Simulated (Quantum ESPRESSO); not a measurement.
# N K ELNES/XANES of Li2HN (Imm2) from DFT, part 4 of 4

Aim: the near-edge shape at the N K edge of Li2HN (Imm2), and what the core hole does to it.

Quantum ESPRESSO 7.5; X-ray absorption near-edge structure, plane-wave PAW PBEsol, one-electron final states by a Lanczos continued fraction.

So far. Step 8 (Spectrum with FCH, N atom 1): The hole costs E(hole) − E(ground) = 397.82 eV, and the lowest empty level of the hole cell lies at 4.70 eV, which puts the zero at 402.52 eV. One term is added: -7.82 eV, since the hole is spin-paired here and a spin-polarised one costs that much less in the free atom (computed apart). The photon energy is then 394.70 eV.

**12. Reference energy of the cell**

Level of this step: plane-wave PAW DFT, PBEsol, scalar-relativistic, self-consistent field (Quantum ESPRESSO).

The cell and mesh change for the next run, so it gets a reference energy of its own.

The input, scf.in:

```
&control
   calculation='scf', prefix='x', pseudo_dir='../pp', outdir='tmp', tprnfor=.true.
/
&system
   ibrav=0, nat=4, ntyp=3, nbnd=10
   ecutwfc=50, ecutrho=410
   occupations='fixed'
/
&electrons
   conv_thr=4.0e-08, electron_maxstep=120
   mixing_beta=0.5
/
ATOMIC_SPECIES
N 1.0 N.pbesol-n-kjpaw.UPF
Li 1.0 Li.pbesol-sl-kjpaw.UPF
H 1.0 H.pbesol-n-kjpaw.UPF
CELL_PARAMETERS angstrom
  0.00000000 0.00000000 3.45514200
  3.54639000 0.00000000 0.00000000
  -1.77319500 2.70737500 1.72757100
ATOMIC_POSITIONS crystal
N    0.93843500 0.00000000 0.00000000
Li   0.80591300 0.71612500 0.43225000
Li   0.23816300 0.28387500 0.56775000
H    0.23748900 0.00000000 0.00000000
K_POINTS automatic
7 7 7 0 0 0
```

The run is started by

```bash
> OMP_NUM_THREADS=1 mpirun --oversubscribe --bind-to none -np 4 pw.x -nk 4 -in scf.in > scf.out
```

Output:

```text
     [... banner and references ...]
[banner, memory and clock lines left out]
using ibrav=0 with symmetry is DISCOURAGED, use correct ibrav instead

     G-vector sticks info

     bravais-lattice index     =            0
     lattice parameter (alat)  =       6.5293  a.u.
     unit-cell volume          =     223.8708 (a.u.)^3
     number of atoms/cell      =            4
     number of atomic types    =            3
     number of electrons       =        12.00
[...]
convergence has been achieved in  12 iterations

     negative rho (up, down):  7.581E-03 0.000E+00

     Forces acting on atoms (cartesian axes, Ry/au):

     atom    1 type  1   force =     0.00000000    0.00000000   -0.01115906
     atom    2 type  2   force =     0.00000000   -0.00128407   -0.00072583
     atom    3 type  2   force =     0.00000000    0.00128407   -0.00072583
     atom    4 type  3   force =     0.00000000    0.00000000    0.01261071

     Total force =     0.016968     Total SCF correction =     0.000093

     XML data file, charge density, pseudopotentials, collected wavefunctions
[key lines of the parts left out:]
!    total energy              =     -58.92942352 Ry
```

It took 3.8 s on 4 MPI ranks of Intel Xeon 6975P-C (Granite Rapids), shared host; peak memory 0.07 GiB; 14 s of CPU time.

**13. Cell with FCH, N atom 1**

A smaller cell brings the holes closer; here they are 3.5 Å apart.

Changed against the first core-hole run: supercell atoms from 16 to 4.

Changes to scf.in since step 12:

```diff
@@ -7,2 +7,3 @@
    occupations='fixed'
+   tot_charge=1
 /
@@ -13,3 +14,3 @@
 ATOMIC_SPECIES
-N 1.0 N.pbesol-n-kjpaw.UPF
+N0 1.0 N.pbesol-n-kjpaw-1sch.UPF
 Li 1.0 Li.pbesol-sl-kjpaw.UPF
@@ -21,3 +22,3 @@
 ATOMIC_POSITIONS crystal
-N    0.93843500 0.00000000 0.00000000
+N0   0.93843500 0.00000000 0.00000000
 Li   0.80591300 0.71612500 0.43225000
```

Output:

```text
     [... banner and references ...]
[banner, memory and clock lines left out]
using ibrav=0 with symmetry is DISCOURAGED, use correct ibrav instead

     G-vector sticks info

     bravais-lattice index     =            0
     lattice parameter (alat)  =       6.5293  a.u.
     unit-cell volume          =     223.8708 (a.u.)^3
     number of atoms/cell      =            4
     number of atomic types    =            3
     number of electrons       =        12.00
[...]
convergence has been achieved in  10 iterations

     Forces acting on atoms (cartesian axes, Ry/au):

     atom    1 type  1   force =     0.00000000   -0.00000000    0.08403322
     atom    2 type  2   force =     0.00000000   -0.01014612    0.00554479
     atom    3 type  2   force =     0.00000000    0.01014612    0.00554479
     atom    4 type  3   force =     0.00000000   -0.00000000   -0.09512280

     Total force =     0.127974     Total SCF correction =     0.000241

     XML data file, charge density, pseudopotentials, collected wavefunctions
[key lines of the parts left out:]
!    total energy              =     -66.29763020 Ry
```

Elapsed: 3.9 s, on 4 MPI ranks; peak memory 0.07 GiB; 14 s of CPU time.

**14. Spectrum with FCH, N atom 1**

Changed against the first core-hole run: supercell atoms from 16 to 4.

The input, xspectra.in:

```
&input_xspectra
   calculation='xanes_dipole', edge='K'
   prefix='x', outdir='tmp', xiabs=1, xe0=2.7366
   xonly_plot=.false., x_save_file='xanes.sav'
   xniter=3000, xcheck_conv=20, xerror=0.005
   xcoordcrys=.false., xepsilon(1)=1, xepsilon(2)=0, xepsilon(3)=0
/
&plot
   xnepoint=413, xemin=-10, xemax=45, terminator=.true., cut_occ_states=.true.
   xgamma=0.4
/
&pseudos
   filecore='../N.wfc'
/
&cut_occ
   cut_desmooth=0.1, cut_stepl=0.05, cut_stepu=0.05, cut_ierror=1e-5
/
8 8 8 0 0 0
```

The run is started by

```bash
> OMP_NUM_THREADS=1 mpirun --oversubscribe --bind-to none -np 4 xspectra.x -nk 4 -in xspectra.in > xspectra.out
```

Output:

```text
     [... banner and references ...]
Reading input_file

     calculation: xanes_dipole

     xepsilon  [cartesian coordinates]:   1.000000   0.000000   0.000000

     xonly_plot: FALSE
        => complete calculation: Lanczos + spectrum plot

     filecore (core-wavefunction file): ../N.wfc

     main plot parameters:
        cut_occ_states: TRUE
        gamma_mode:  constant
        -> using xgamma [eV]:  0.40
        xemin [eV]: -10.00
        xemax [eV]:  45.00
        xnepoint:  413
        xe0 [eV]:   2.736600 (energy zero read in input file)

[...]
Results of STEP 1 successfully written in x_save_file
     x_save_file name:
     ->  xanes.sav
     x_save_file version:  2

     ... End STEP 1 ...

     ... Begin STEP 2 ...

     The spectrum is calculated using the following parameters:
        xe0 [eV]:    2.7366
        the occupied states are elimintate from the spectrum
        xemin [eV]: -10.00
        xemax [eV]:  45.00
        xnepoint:  413
        constant broadening parameter [eV]:    0.400
        Core level energy [eV]:  -409.9
         (from electron binding energy of neutral atoms in X-ray data booklet)

     Cross-section successfully written in xanes.dat

     ... End STEP 2 ...

                                END JOB XSpectra
```

Run time: 35 s. Hardware: 4 MPI ranks; peak memory 0.09 GiB; 2.3 min of CPU time.

These settings depart from the first run's and aren't meant as converged.

Against the first run the r.m.s. difference is 20 %. The highest intensity below 16 eV goes from 6.7 eV (1.96) to 6.3 eV (2.40).

| E (eV) | first run | this run |
| --- | --- | --- |
| -2.0 | 0.06 | 0.05 |
| -0.5 | 0.14 | 0.12 |
| 1.0 | 0.92 | 0.72 |
| 2.5 | 1.03 | 1.40 |
| 4.0 | 1.31 | 1.22 |
| 5.5 | 1.62 | 1.47 |
| 7.0 | 1.83 | 1.27 |
| 8.5 | 0.99 | 1.16 |
| 10.0 | 0.57 | 0.58 |
| 11.5 | 0.46 | 0.46 |
| 13.0 | 0.39 | 0.39 |
| 14.5 | 0.91 | 0.92 |
| 16.0 | 1.00 | 1.04 |
| 17.5 | 1.19 | 1.43 |
| 19.0 | 0.69 | 0.63 |
| 20.5 | 0.58 | 0.44 |
| 22.0 | 0.59 | 0.49 |
| 23.5 | 0.69 | 0.68 |
| 25.0 | 0.51 | 0.53 |
| 26.5 | 0.52 | 0.50 |
| 28.0 | 0.39 | 0.40 |
| 29.5 | 0.40 | 0.37 |
| 31.0 | 0.43 | 0.41 |

**15. What the core hole does**

Both curves are counted from their own zero, so only the shift of weight within the empty states shows.

| E (eV) | no hole | FCH |
| --- | --- | --- |
| -2.0 | 0.04 | 0.06 |
| -1.0 | 0.07 | 0.10 |
| 0.0 | 0.15 | 0.24 |
| 1.0 | 0.52 | 0.92 |
| 2.0 | 1.05 | 1.18 |
| 3.0 | 0.75 | 1.02 |
| 4.0 | 0.96 | 1.31 |
| 5.0 | 1.27 | 1.83 |
| 6.0 | 1.65 | 1.56 |
| 7.0 | 2.11 | 1.83 |
| 8.0 | 1.60 | 1.26 |
| 9.0 | 1.29 | 0.83 |
| 10.0 | 0.70 | 0.57 |
| 11.0 | 0.61 | 0.44 |
| 12.0 | 0.44 | 0.48 |
| 13.0 | 0.40 | 0.39 |
| 14.0 | 0.76 | 0.62 |
| 15.0 | 1.02 | 1.11 |
| 16.0 | 0.88 | 1.00 |
| 17.0 | 1.35 | 1.12 |
| 18.0 | 1.15 | 1.10 |
| 19.0 | 0.91 | 0.69 |
| 20.0 | 0.69 | 0.62 |
| 21.0 | 0.67 | 0.47 |
| 22.0 | 0.67 | 0.59 |
| 23.0 | 0.82 | 0.63 |
| 24.0 | 0.70 | 0.66 |
| 25.0 | 0.67 | 0.51 |
| 26.0 | 0.68 | 0.52 |
| 27.0 | 0.51 | 0.46 |
| 28.0 | 0.45 | 0.39 |
| 29.0 | 0.44 | 0.39 |
| 30.0 | 0.44 | 0.40 |
| 31.0 | 0.50 | 0.43 |
| 32.0 | 0.44 | 0.46 |

With each curve scaled to its own mean, the area from −2 to 6 eV with the hole is 7.5 against 5.6, and the centre of weight from −1 to 20 eV moves by -0.7 eV: the hole pulls the absorber's empty states down.

**16. Outcome**

| Quantity | Value |
| --- | --- |
| absorber and edge | N K, atom 1 of the ground-state input (counted from 1) |
| surroundings | 1 H at 1.03 Å, 2 Li at 2.11 Å, 4 Li at 2.14 Å and 2 Li at 2.54 Å (9-fold, site symmetry mm2) |
| highest intensity below 16 eV | 6.7 eV above the zero, height 1.96 |
| photon energy of the zero, with the added terms | 394.7 eV (raw 402.5 eV; PBEsol puts this hole about 2 eV below PBE, itself good to a few eV) |

What this shows: The N K edge of atom 1, with 1 H at 1.03 Å, 2 Li at 2.11 Å, 4 Li at 2.14 Å and 2 Li at 2.54 Å (9-fold, site symmetry mm2), has its highest intensity of the first 16 eV at 6.7 eV above the zero, near 401 eV in photon energy (PBEsol puts this hole about 2 eV below PBE, itself good to a few eV), 2.0 times the mean level of the first 20 eV (Lorentzian half width 0.4 eV). With each curve scaled to its own mean, the area from −2 to 6 eV with the hole is 7.5 against 5.6, and the centre of weight from −1 to 20 eV moves by -0.7 eV: the hole pulls the absorber's empty states down. The neutral-cell energy lies +0.9 eV from the charged-cell zero, a gap made of the charged-cell error and of where the added electron settles. A cell with holes 3.5 Å apart changes the curve by 20 % r.m.s. (20 % after the best shift). At the N K edge of atom 1 polarisation matters most near 1.5 eV, where the curves differ by 3.4 on this scale. The holes are only 5.0 Å apart, so the shape is probably not converged with cell size; no larger cell was run here. Lifetime broadening is put in by hand, and intensities beyond about 20 eV depend on it and on the partial waves; weight that the partial waves miss at high energy is lost. The structure is a computed Materials Project entry and may be a hypothetical form.

[Banner, clock and machine lines of the logs are left out without a mark of their own.]

[Logs are printed without paths, hosts, clocks, repeated set-up lines and the standing remarks that a program may print on its own settings, such as how far it seeks lower states.]

[Hosts, paths, dates, database ids (printed as entryN), source tags and the programs' standing remarks are cut or masked in the printed files.]

[Lists of maxima count a maximum above −3 eV only where it reaches 4 % of the highest in the window and stands out from its surroundings by 2 % of it (1.5 % where it reaches 55 %); shoulders and weaker maxima are passed over, and of the rest the first, up to two pre-edge ones and the few strongest are named.]
